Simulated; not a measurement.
# SrAs2Pt2 (P4/nmm): lattice stability ahead of a resistivity run

Question: is the lattice of SrAs2Pt2 (P4/nmm) stable, and if so, what are its coupling constant and resistivity?

Calculated with an electronic-structure code; DFT PBEsol, scalar-relativistic, plane waves, PAW; PAW set soft_1.

### 1. Starting point

The structure is tetragonal, space group P4/nmm (No. 129). Conventional cell: a = 4.543 Å, b = 4.543 Å, c = 9.994 Å, α = 90.00°, β = 90.00°, γ = 90.00°. Nearest to Sr lie 9 As at 3.36 to 3.80 Å and 9 Pt at 3.39 to 3.66 Å. As has 5 Pt at 2.53 to 2.61 Å and 5 Sr at 3.44 to 3.80 Å nearest. As has 4 Pt at 2.56 Å and 4 As at 3.21 Å and 4 Sr at 3.36 Å nearest. Nearest to Pt lie 4 As at 2.61 Å and 4 Pt at 3.21 Å and 4 Sr at 3.39 Å. Nearest to Pt lie 5 As at 2.53 to 2.56 Å and 5 Sr at 3.46 to 3.66 Å. Farther neighbours are not listed.

Coordinates:

```cif
data_structure
_symmetry_space_group_name_H-M 'P 1'
_symmetry_Int_Tables_number 1
_cell_length_a 4.5432
_cell_length_b 4.5432
_cell_length_c 9.9944
_cell_angle_alpha 90.000
_cell_angle_beta 90.000
_cell_angle_gamma 90.000
_cell_volume 206.29
loop_
_atom_site_label
_atom_site_type_symbol
_atom_site_fract_x
_atom_site_fract_y
_atom_site_fract_z
_atom_site_occupancy
Sr1 Sr 0.00000 0.50000 0.25188 1
Sr2 Sr 0.50000 0.00000 0.74812 1
As3 As 0.00000 0.50000 0.87153 1
As4 As 0.50000 0.00000 0.12846 1
As5 As 0.50000 0.50000 0.50000 1
As6 As 0.00000 0.00000 0.50000 1
Pt7 Pt 0.50000 0.50000 0.00000 1
Pt8 Pt 0.00000 0.00000 0.00000 1
Pt9 Pt 0.00000 0.50000 0.61841 1
Pt10 Pt 0.50000 0.00000 0.38159 1
```

### 2. Relaxation

The structure is brought to rest under this functional.

Input file input.yaml:

```yaml
crystal:
  lattice:
    - [4.543221, 0.0, 0.0]
    - [0.0, 4.543221, 0.0]
    - [0.0, 0.0, 9.994435]
  atoms:
    - { symbol: Sr, position: [0.0, 0.5, 0.251879] }
    - { symbol: Sr, position: [0.5, 0.0, 0.748121] }
    - { symbol: As, position: [0.0, 0.5, 0.871535] }
    - { symbol: As, position: [0.5, 0.0, 0.128465] }
    - { symbol: As, position: [0.5, 0.5, 0.5] }
    - { symbol: As, position: [0.0, 0.0, 0.5] }
    - { symbol: Pt, position: [0.5, 0.5, 0.0] }
    - { symbol: Pt, position: [0.0, 0.0, 0.0] }
    - { symbol: Pt, position: [0.0, 0.5, 0.618411] }
    - { symbol: Pt, position: [0.5, 0.0, 0.381589] }
kpoints:
  mp_grid: { grid: [6, 6, 4] }
hamiltonian:
  xc: pbesol
  pseudopotentials: { kind: paw, paw: { folder: soft_1 }, xc_functional: pbe }
scf:
  occupations: { method: gaussian, width: 0.1 }
output:
  forces: true
  stress: true
  eigenvalues: true
relax:
  adjacent_minimum: "off"
  f_tol: 0.005
  max_steps: 80
  cell: { stress_tol: 0.05 }
```

On the command line:

```bash
dft run input.yaml --threads 8 --pin off --max-ram 20480MiB --backend cpu --events-out ev --progress --plain --runs-dir out
```

Numbers of over 12 decimals in the logs are rounded to 6 here.

Output:

```text
Engine: dft, aarch64-unknown-linux-gnu
Pseudopotentials: kind: paw
Pseudopotential: Sr, paw, valence charge 10, recommended cutoff 420 eV (normal), soft_1/Sr.paw
Pseudopotential: As, paw, valence charge 15, recommended cutoff 420 eV (normal), soft_1/As.paw
Pseudopotential: Pt, paw, valence charge 18, recommended cutoff 420 eV (normal), soft_1/Pt.paw
Functional definition: PBEsol
  exchange = pbesol_x
  correlation = pbesol_c
Crystal: 10 atoms, lattice volume = 206.294 Å³
Basis set: ecut = 420 eV, 4033 PW (Γ), exchange–correlation on 64×64×144 points (8 copies of the dense FFT grid, shifted against one another)
Bands: 92, of which v1, the nominal top of the filled ones, is band 76 counted from 1 (75 counted from 0)
Symmetry: 16 space group operations
Space group: P4/nmm (ITA 129), of the structure as read, at distance tolerance 5.9e-5 Å
k-points: 30 of 144
Non-local potential: Sr, projectors of the file, l = 0: 3, l = 1: 2, l = 2: 2
Non-local potential: As, projectors of the file, l = 0: 2, l = 1: 2, l = 2: 3, l = 3: 1
Non-local potential: Pt, projectors of the file, l = 0: 3, l = 1: 2, l = 2: 2, l = 3: 1
PAW form: soft (Blöchl's): semilocal exchange-correlation on the pseudo side does not see the compensation charge
PAW frozen core: Sr, regenerated for the run's functional, and the local potential with it (the file was generated under x = pbe(κ = 0.804, μ = 0.219515), c = pbe(β = 0.066725))
PAW frozen core: As, regenerated for the run's functional, and the local potential with it (the file was generated under x = pbe(κ = 0.804, μ = 0.219515), c = pbe(β = 0.066725))
PAW frozen core: Pt, regenerated for the run's functional, and the local potential with it (the file was generated under x = pbe(κ = 0.804, μ = 0.219515), c = pbe(β = 0.066725))
PAW one-centre angular grid: Sr, 110 points (default); XC on 64 Gauss nodes
PAW one-centre angular grid: As, 590 points (default); XC on 64 Gauss nodes
PAW one-centre angular grid: Pt, 590 points (default); XC on 64 Gauss nodes
Initial density: superposition of atomic densities (chi_scale 0.1, normalization cell, long waves kept (reshape's long-wave potential 0.07 eV rms))
Initial wavefunctions: pseudopotential atomic-orbital guess
Functional: x = pbesol(κ = 0.804, μ = 0.123457), c = pbesol(β = 0.046)
SCF iter   1: F=—  HF=-75797.657546 eV  |F-HF|=—  |Δ(HF+E_count)|=         —  Δρ=1.36e-1  dr2=8.59e1  ethr=3.10e-3  ⟨swp⟩=8.3  Hψ=12294  notcnv=0
preconditioner: auto → Kerker (q_TF=auto, 2.593 Å⁻¹)  [metal: Δε(μ)=0.015 eV  Ē_g=9.248 eV  σ=0.100 eV  W_gap=0.09  n_scr=56 (ndim 8)  ℏωp=22.5 eV  f_vac=0.000  D(μ)=3.54/eV (n_scr^D=16)]
SCF iter   2: F=—  HF=-75788.525295 eV  |F-HF|=—  |Δ(HF+E_count)|=    9.13e0  Δρ=5.52e-2  dr2=1.47e1  ethr=3.10e-3  ⟨swp⟩=3.0  Hψ=5846  notcnv=0  defer=252
SCF iter   3: F=—  HF=-75786.110199 eV  |F-HF|=—  |Δ(HF+E_count)|=    2.42e0  Δρ=1.46e-2  dr2=1.60e0  ethr=3.10e-3  ⟨swp⟩=3.3  Hψ=4037  notcnv=0  defer=256
SCF iter   4: F=—  HF=-75785.788978 eV  |F-HF|=—  |Δ(HF+E_count)|=   3.21e-1  Δρ=5.06e-3  dr2=2.10e-1  ethr=1.05e-3  ⟨swp⟩=2.7  Hψ=3439  notcnv=0  defer=276
SCF iter   5: F=—  HF=-75785.733436 eV  |F-HF|=—  |Δ(HF+E_count)|=   5.55e-2  Δρ=1.86e-3  dr2=2.01e-2  ethr=1.38e-4  ⟨swp⟩=2.2  Hψ=3725  notcnv=0  defer=275
SCF iter   6: F=—  HF=-75785.730313 eV  |F-HF|=—  |Δ(HF+E_count)|=   3.12e-3  Δρ=5.50e-4  dr2=1.44e-3  ethr=1.32e-5  ⟨swp⟩=2.0  Hψ=3984  notcnv=0  defer=275
SCF iter   7: F=—  HF=-75785.729751 eV  |F-HF|=—  |Δ(HF+E_count)|=   5.62e-4  Δρ=2.84e-4  dr2=4.98e-4  ethr=9.47e-7  ⟨swp⟩=2.0  Hψ=4006  notcnv=0  defer=275
SCF iter   8: F=—  HF=-75785.729711 eV  |F-HF|=—  |Δ(HF+E_count)|=   3.95e-5  Δρ=8.56e-5  dr2=5.40e-5  ethr=3.27e-7  ⟨swp⟩=2.0  Hψ=3924  notcnv=0  defer=275
SCF iter   9: F=—  HF=-75785.729979 eV  |F-HF|=—  |Δ(HF+E_count)|=   2.68e-4  Δρ=2.79e-5  dr2=6.77e-6  ethr=3.56e-8  ⟨swp⟩=1.7  Hψ=2864  notcnv=0  defer=275
SCF iter  10: F=—  HF=-75785.729979 eV  |F-HF|=—  |Δ(HF+E_count)|=   1.09e-7  Δρ=9.39e-6  dr2=4.56e-7  ethr=4.45e-9  ⟨swp⟩=2.1  Hψ=4249  notcnv=0  defer=275
SCF iter  11: F=—  HF=-75785.729979 eV  |F-HF|=—  |Δ(HF+E_count)|=   3.51e-7  Δρ=5.29e-6  dr2=1.42e-7  ethr=6.58e-11  ⟨swp⟩=14.2  Hψ=15976  notcnv=0
SCF iter  12: F=-75785.729979 eV  HF=-75785.729979 eV  |F-HF|=1.05e-8  |Δ(HF+E_count)|=   1.12e-8  Δρ=1.97e-6  dr2=1.66e-8  ethr=6.58e-11  ⟨swp⟩=4.1  Hψ=8617  notcnv=0
SCF 1 converged in 12 iterations: F = -75785.729979 eV  dr2 = 1.66e-8
  greatest PAW one-centre occupation: 1.000 electrons in one spin orbital (limit 2), on the Pt atom at site 9 (counted from 0), in its partial waves of l = 0
relax step   1: F+E_penalty+E_count = -75785.72997895 eV  Δ(F+E_penalty+E_count) = +0.000e0 eV  max|allowed force component| = 1.536e-1 eV/Å  Δτ_max = 0.0000 Å  P = -5.375 GPa  Ω = 206.294 Å³  (12 SCF iters, dr2 threshold 1.00e-7 eV, accepted)
Crystal: 10 atoms, lattice volume = 190.073 Å³
Basis set: ecut = 420 eV, 3729 PW (Γ), exchange–correlation on 64×64×144 points (8 copies of the dense FFT grid, shifted against one another)
Initial density: handed on by an earlier stage of this run
Initial wavefunctions: those handed on with the density
iter 1 solved again at ethr=3.26e-4 eV; its pass at ethr=3.10e-3 eV (dr2=4.95e-1 eV) is discarded
SCF iter   1: F=—  HF=-75785.962132 eV  |F-HF|=—  |Δ(HF+E_count)|=         —  Δρ=1.11e-2  dr2=5.04e-1  ethr=3.26e-4  ⟨swp⟩=2.3  Hψ=11800  notcnv=0
preconditioner: auto → Kerker (q_TF=auto, 2.629 Å⁻¹)  [metal: Δε(μ)=0.014 eV  Ē_g=10.282 eV  σ=0.100 eV  W_gap=0.08  n_scr=56 (ndim 8)  ℏωp=23.5 eV  f_vac=0.000  D(μ)=6.40/eV (n_scr^D=54)]
SCF iter   2: F=—  HF=-75785.887464 eV  |F-HF|=—  |Δ(HF+E_count)|=   7.47e-2  Δρ=5.89e-3  dr2=1.67e-1  ethr=3.26e-4  ⟨swp⟩=1.1  Hψ=2765  notcnv=0
SCF iter   3: F=—  HF=-75785.850315 eV  |F-HF|=—  |Δ(HF+E_count)|=   3.71e-2  Δρ=1.42e-3  dr2=1.05e-2  ethr=1.10e-4  ⟨swp⟩=2.2  Hψ=3825  notcnv=0
SCF iter   4: F=—  HF=-75785.847303 eV  |F-HF|=—  |Δ(HF+E_count)|=   3.01e-3  Δρ=4.91e-4  dr2=1.00e-3  ethr=6.93e-6  ⟨swp⟩=2.0  Hψ=4555  notcnv=0
SCF iter   5: F=—  HF=-75785.846730 eV  |F-HF|=—  |Δ(HF+E_count)|=   5.72e-4  Δρ=2.92e-4  dr2=1.96e-4  ethr=6.61e-7  ⟨swp⟩=2.0  Hψ=4574  notcnv=0
SCF iter   6: F=—  HF=-75785.847002 eV  |F-HF|=—  |Δ(HF+E_count)|=   2.72e-4  Δρ=7.99e-5  dr2=1.98e-5  ethr=1.29e-7  ⟨swp⟩=2.0  Hψ=4534  notcnv=0
SCF iter   7: F=—  HF=-75785.847000 eV  |F-HF|=—  |Δ(HF+E_count)|=   2.58e-6  Δρ=1.71e-5  dr2=1.64e-6  ethr=1.30e-8  ⟨swp⟩=2.0  Hψ=3659  notcnv=0
[...]
SCF iter   2: F=—  HF=-75785.924138 eV  |F-HF|=—  |Δ(HF+E_count)|=   1.40e-2  Δρ=2.47e-3  dr2=5.16e-2  ethr=8.36e-5  ⟨swp⟩=1.0  Hψ=2760  notcnv=0
SCF iter   3: F=—  HF=-75785.915673 eV  |F-HF|=—  |Δ(HF+E_count)|=   8.47e-3  Δρ=6.21e-4  dr2=4.58e-3  ethr=3.39e-5  ⟨swp⟩=2.0  Hψ=3012  notcnv=0
SCF iter   4: F=—  HF=-75785.915071 eV  |F-HF|=—  |Δ(HF+E_count)|=   6.02e-4  Δρ=2.50e-4  dr2=2.43e-4  ethr=3.02e-6  ⟨swp⟩=2.1  Hψ=4506  notcnv=0
SCF iter   5: F=—  HF=-75785.915181 eV  |F-HF|=—  |Δ(HF+E_count)|=   1.10e-4  Δρ=1.43e-4  dr2=5.39e-5  ethr=1.60e-7  ⟨swp⟩=2.0  Hψ=4562  notcnv=0
SCF iter   6: F=—  HF=-75785.915174 eV  |F-HF|=—  |Δ(HF+E_count)|=   6.86e-6  Δρ=2.68e-5  dr2=1.86e-6  ethr=3.55e-8  ⟨swp⟩=2.0  Hψ=4472  notcnv=0
SCF iter   7: F=-75785.915174 eV  HF=-75785.915174 eV  |F-HF|=3.62e-8  |Δ(HF+E_count)|=   4.36e-8  Δρ=6.40e-6  dr2=1.04e-7  ethr=6.58e-10  ⟨swp⟩=8.6  Hψ=13405  notcnv=0
SCF 3 converged in 7 iterations: F = -75785.915174 eV  dr2 = 1.04e-7
relax step   3: F+E_penalty+E_count = -75785.91517367 eV  Δ(F+E_penalty+E_count) = -6.817e-2 eV  max|allowed force component| = 2.069e-2 eV/Å  Δτ_max = 0.0192 Å  P = -0.369 GPa  Ω = 196.465 Å³  energy of the carried Pulay correction = +2.321e-3 eV  (7 SCF iters, dr2 threshold 1.00e-6 eV, accepted)
[...]
relax step   4: F+E_penalty+E_count = -75785.91613015 eV  Δ(F+E_penalty+E_count) = -9.565e-4 eV  max|allowed force component| = 1.188e-2 eV/Å  Δτ_max = 0.0036 Å  P = -0.026 GPa  Ω = 195.898 Å³  energy of the carried Pulay correction = +2.459e-3 eV  (6 SCF iters, dr2 threshold 4.88e-7 eV, accepted)
[...]
relax step   5: F+E_penalty+E_count = -75785.91616399 eV  Δ(F+E_penalty+E_count) = -3.383e-5 eV  max|allowed force component| = 2.052e-3 eV/Å  Δτ_max = 0.0010 Å  P = -0.000 GPa  Ω = 195.841 Å³  energy of the carried Pulay correction = +2.473e-3 eV  (6 SCF iters, dr2 threshold 8.82e-9 eV, accepted)
Basis set: ecut = 420 eV, 3873 PW (Γ), exchange–correlation on 60×60×144 points (8 copies of the dense FFT grid, shifted against one another)
Initial wavefunctions: pseudopotential atomic-orbital guess (no wavefunctions were taken with the density)
iter 1 solved again at ethr=3.02e-6 eV; its pass at ethr=3.10e-3 eV (dr2=4.59e-3 eV) is discarded
SCF iter   1: F=—  HF=-75785.913630 eV  |F-HF|=—  |Δ(HF+E_count)|=         —  Δρ=9.37e-5  dr2=3.17e-6  ethr=3.02e-6  ⟨swp⟩=3.1  Hψ=18098  notcnv=0
eigensolver tolerance schedule: the retry pair's looser diagonalisation over-reported the residual by 1444.65 of it (diagonalisation noise at an unbounded share of the residual, at the tolerance the schedule requests for it); recorded, not acted on — ethr = c·dr2/N_el stays at c = 1.0e-1
preconditioner: auto → Kerker (q_TF=auto, 2.615 Å⁻¹)  [metal: Δε(μ)=0.013 eV  Ē_g=10.185 eV  σ=0.100 eV  W_gap=0.07  n_scr=56 (ndim 8)  ℏωp=23.1 eV  f_vac=0.000  D(μ)=5.97/eV (n_scr^D=38)]
SCF iter   2: F=—  HF=-75785.913534 eV  |F-HF|=—  |Δ(HF+E_count)|=   9.60e-5  Δρ=5.02e-5  dr2=9.24e-7  ethr=2.09e-9  ⟨swp⟩=3.1  Hψ=5906  notcnv=0
SCF iter   3: F=—  HF=-75785.913535 eV  |F-HF|=—  |Δ(HF+E_count)|=   4.11e-7  Δρ=1.08e-5  dr2=4.92e-8  ethr=6.08e-10  ⟨swp⟩=2.9  Hψ=5017  notcnv=0
SCF iter   4: F=—  HF=-75785.913535 eV  |F-HF|=—  |Δ(HF+E_count)|=   6.68e-9  Δρ=1.62e-6  dr2=3.85e-9  ethr=3.24e-11  ⟨swp⟩=2.0  Hψ=3922  notcnv=0
SCF iter   5: F=—  HF=-75785.913535 eV  |F-HF|=—  |Δ(HF+E_count)|=  7.57e-10  Δρ=5.00e-7  dr2=4.68e-10  ethr=2.53e-12  ⟨swp⟩=2.0  Hψ=4553  notcnv=0
SCF iter   6: F=-75785.913535 eV  HF=-75785.913535 eV  |F-HF|=5.82e-11  |Δ(HF+E_count)|=  4.37e-11  Δρ=6.87e-8  dr2=2.65e-11  ethr=1.00e-12  ⟨swp⟩=6.7  Hψ=11652  notcnv=0
SCF 6 converged in 6 iterations: F = -75785.913535 eV  dr2 = 2.65e-11
relax step   6: F+E_penalty+E_count = -75785.91353465 eV  Δ(F+E_penalty+E_count) = +2.629e-3 eV  max|allowed force component| = 1.910e-3 eV/Å  Δτ_max = 0.0000 Å  P = +0.004 GPa  Ω = 195.841 Å³  stress off target by 7.46e-3 GPa  SCF on the basis re-selected at this cell (its energy is not comparable with the rows above)  (6 SCF iters)
basis re-selected at this cell: Δ(F+E_penalty+E_count) = +2.629e-3 eV, ΔP = +0.004 GPa vs the last step (what re-selecting the basis moved, of the pressure what is left beyond the Pulay correction that the steps carried, after the strain that the cell walked since its last selection, with what the two solves' SCF thresholds leave and, on support functions, any second-order correction that the steps lacked; it is no measure of the basis error at this ecutwfc). The dense FFT grid was sized anew with the basis: this SCF ran on 30×30×72 points, the steps before it on 32×32×72, so part of this shift can come from that change (see relax.cell in the input reference). [rest of the remark cut]
SCF converged after 6 iterations
Free energy (F): -75785.913535 eV
Harris-Foulkes:  -75785.913535 eV  (|F-HF|=5.82e-11)
Internal energy: -75785.883693 eV  (E = F + TS)
E sigma→0 (E₀):  -75785.898614 eV
Entropy (-TS):   -0.029841 eV (-2.984 meV/atom)
Fermi energy:    14.669693 eV
--- Per-component energies (eV) ---
  E_band       = -1901.223033
  E_kinetic    = 3257.046454
  E_local      = -17541.562012  (includes V_loc(G=0)·N_el)
  E_nonlocal   = -266.802219
  E_hartree    = 8089.258313
  E_xc         = -1557.448909
  E_vxc        = -1697.401904  (∫ρ·V_xc dr)
  E_paw        = -50554.805665  (= ΣΔE_a)
  E_vpaw       = -1831.024761  (= ΣTr[D̂ρ^β])
  E_aug_tail   = 0.004372  (compensation charges beyond the density's cutoff)
  E_ewald      = -17216.856568
  E_core_change = 5.282542  (= ΣΔE_core)
  E_smearing   = -0.029841  (= −TS)
  E_closure    = -0.000000  (closes the sum)
  Σ components = -75785.913535   (vs F -75785.913535, Δ=0.00e0)
--- Forces (eV/Å), atoms counted from 1 ---
  atom   1  Sr     0.00000000     0.00000000    -0.00026492
  atom   2  Sr     0.00000000     0.00000000     0.00026492
  atom   3  As     0.00000000     0.00000000     0.00190988
  atom   4  As     0.00000000     0.00000000    -0.00190988
  atom   5  As     0.00000000     0.00000000     0.00000000
  atom   6  As     0.00000000     0.00000000     0.00000000
  atom   7  Pt     0.00000000     0.00000000    -0.00000000
  atom   8  Pt     0.00000000     0.00000000     0.00000000
  atom   9  Pt     0.00000000     0.00000000    -0.00079965
  atom  10  Pt     0.00000000     0.00000000     0.00079965
  max |Σ_I F_I| component: 7.05e-18 eV/Å
--- Stress (GPa, compression-positive) ---
        0.002175       0.000000       0.000000
        0.000000       0.002175       0.000000
        0.000000       0.000000       0.007457
  P = ⅓ Tr σ = 0.0039 GPa (0.039 kbar)
--- Band table (eV; the first three rows and the last of 30) ---
  k-point 0: bands = [... 72 lower, 13.6584, 13.6584, 15.4838, 15.6623, 15.6623, 15.8670, 15.9880, 16.5350, ... 12 higher]
  k-point 1: bands = [... 72 lower, 13.5104, 13.6453, 15.1202, 15.8231, 15.9670, 15.9670, 16.1200, 16.4664, ... 12 higher]
  k-point 2: bands = [... 72 lower, 13.6453, 14.1962, 14.2833, 15.8015, 16.2773, 16.4186, 16.4549, 16.4549, ... 12 higher]
  k-point 29: bands = [... 72 lower, 12.7971, 12.7971, 13.5277, 13.5277, 13.8695, 13.8695, 17.7700, 17.7700, ... 12 higher]
--- Relaxed structure (5 steps of the walk, 5 accepted, 1 SCFs on fresh bases) ---
  F+E_penalty+E_count = -75785.91353465 eV   max|allowed force component| = 1.910e-3 eV/Å   (the final SCF, on the basis selected at the relaxed cell)
  cell:  # Å, volume = 195.8412 Å³
    - [4.464077, 0, 0.0]
    - [0, 4.464077, 0.0]
    - [0.0, 0.0, 9.827445]
  atoms:
    - { symbol: Sr, position: [0, 0.5, 0.252002] }
    - { symbol: Sr, position: [0.5, 0, 0.747998] }
    - { symbol: As, position: [0, 0.5, 0.870766] }
    - { symbol: As, position: [0.5, 0, 0.129234] }
    - { symbol: As, position: [0.5, 0.5, 0.5] }
    - { symbol: As, position: [0, 0, 0.5] }
    - { symbol: Pt, position: [0.5, 0.5, 0] }
    - { symbol: Pt, position: [0, 0, 0] }
    - { symbol: Pt, position: [0, 0.5, 0.618511] }
    - { symbol: Pt, position: [0.5, 0, 0.381489] }
```

The job ended after 33 s (8 threads of Arm Neoverse V1, shared host; peak memory 1.3 GiB; 4.2 min of CPU time).

Step by step:

```csv
step,energy less that of the first step (eV),largest force component (eV/Å),pressure (GPa),volume (Å³)
1,0.0000,0.1536,-5.37,206.29
2,-0.1170,0.2281,3.87,190.07
3,-0.1852,0.0207,-0.37,196.47
4,-0.1862,0.0119,-0.03,195.90
5,-0.1862,0.0021,0.00,195.84
6*,-0.1836,0.0019,0.00,195.84
```

Relaxation steps marked * repeat the geometry before them on a plane-wave basis chosen anew for their cell, so energy and pressure can jump there.

Forces are held to the 16 operations that the run works with; a distortion that breaks them can't arise in this run.

```csv
"conventional cell, symmetrised",before,after,change
a (Å),4.543,4.464,-1.7 %
b (Å),4.543,4.464,-1.7 %
c (Å),9.994,9.827,-1.7 %
volume (Å³/atom),20.63,19.58,-5.1 %
```

Numbers from this step:

```yaml
pressure: 0.003935 GPa
volume_per_atom: 19.58 Å³/atom
metallic_on_mesh: yes
gap_on_the_k_mesh: 0 eV
```

The largest force is now 0.0019 eV/Å and the largest stress component 0.0075 GPa.

### 3. Tight relaxation

Phonons are second derivatives about the minimum, so the remaining forces must be small: the thresholds are tightened.

Input file input.yaml:

```yaml
crystal:
  lattice:
    - [4.464077217, 0.0, 0.0]
    - [0.0, 4.464077217, 0.0]
    - [0.0, 0.0, 9.8274451651]
  atoms:
    - { symbol: Sr, position: [0.0, 0.5, 0.2520023978] }
    - { symbol: Sr, position: [0.5, 0.0, 0.7479976022] }
    - { symbol: As, position: [0.0, 0.5, 0.8707663855] }
    - { symbol: As, position: [0.5, 0.0, 0.1292336145] }
    - { symbol: As, position: [0.5, 0.5, 0.5] }
    - { symbol: As, position: [0.0, 0.0, 0.5] }
    - { symbol: Pt, position: [0.5, 0.5, 0.0] }
    - { symbol: Pt, position: [0.0, 0.0, 0.0] }
    - { symbol: Pt, position: [0.0, 0.5, 0.6185107502] }
    - { symbol: Pt, position: [0.5, 0.0, 0.3814892498] }
kpoints:
  mp_grid: { grid: [6, 6, 3] }
hamiltonian:
  xc: pbesol
  pseudopotentials: { kind: paw, paw: { folder: soft_1 }, xc_functional: pbe }
scf:
  occupations: { method: methfessel_paxton, width: 0.2 }
output:
  forces: true
  stress: true
  eigenvalues: true
relax:
  adjacent_minimum: "off"
  f_tol: 0.001
  max_steps: 60
  cell: { stress_tol: 0.01 }
```

Output:

```text
[the first part of the log is left out]
  atom   6  As     0.00000000     0.00000000     0.00000000
  atom   7  Pt     0.00000000     0.00000000     0.00000000
  atom   8  Pt     0.00000000     0.00000000    -0.00000000
  atom   9  Pt     0.00000000     0.00000000    -0.00019247
  atom  10  Pt     0.00000000     0.00000000     0.00019247
  max |Σ_I F_I| component: 5.56e-17 eV/Å
--- Stress (GPa, compression-positive) ---
       -0.002157       0.000000       0.000000
        0.000000      -0.002157       0.000000
[...]
cell:  # Å, volume = 195.9439 Å³
    - [4.470969, 0, 0.0]
    - [0, 4.470969, 0.0]
    - [0.0, 0.0, 9.802312]
  atoms:
    - { symbol: Sr, position: [0, 0.5, 0.251767] }
    - { symbol: Sr, position: [0.5, 0, 0.748233] }
    - { symbol: As, position: [0, 0.5, 0.871008] }
    - { symbol: As, position: [0.5, 0, 0.128992] }
    - { symbol: As, position: [0.5, 0.5, 0.5] }
    - { symbol: As, position: [0, 0, 0.5] }
    - { symbol: Pt, position: [0.5, 0.5, 0] }
    - { symbol: Pt, position: [0, 0, 0] }
    - { symbol: Pt, position: [0, 0.5, 0.618022] }
    - { symbol: Pt, position: [0.5, 0, 0.381978] }
[key lines of the parts left out:]
P = ⅓ Tr σ = -0.0019 GPa (-0.019 kbar)
```

Wall time 23 s (8 threads); peak memory 1.1 GiB; 2.8 min of CPU time.

Step by step:

```csv
step,energy less that of the first step (eV),largest force component (eV/Å),pressure (GPa),volume (Å³)
1,0.0000,0.0207,0.03,195.84
2,-0.0003,0.0144,-0.02,195.96
3,-0.0004,0.0072,-0.01,195.95
4,-0.0005,0.0014,0.00,195.93
5,-0.0004,0.0003,0.00,195.94
6,-0.0005,0.0004,0.00,195.94
```

The log counts 1 steps on a newly chosen plane-wave basis, not all of them marked here; energy and pressure can jump at such steps.

```csv
"conventional cell, symmetrised",before,after,change
a (Å),4.464,4.471,+0.2 %
b (Å),4.464,4.471,+0.2 %
c (Å),9.827,9.802,-0.3 %
volume (Å³/atom),19.58,19.59,+0.1 %
```

This step gave:

```
pressure        : -0.001898 GPa
volume per atom : 19.59 Å³/atom
```

The largest force is now 3.8e-4 eV/Å and the largest stress component 0.0022 GPa, small enough for phonons.

[end of part 1 of 2]

[Logs are printed without paths, hosts, clocks, repeated set-up lines and the standing remarks that a program may print on its own settings, such as how far it seeks lower states.]

[Hosts, paths, dates, database ids (printed as entryN), source tags and the programs' standing remarks are cut or masked in the printed files.]
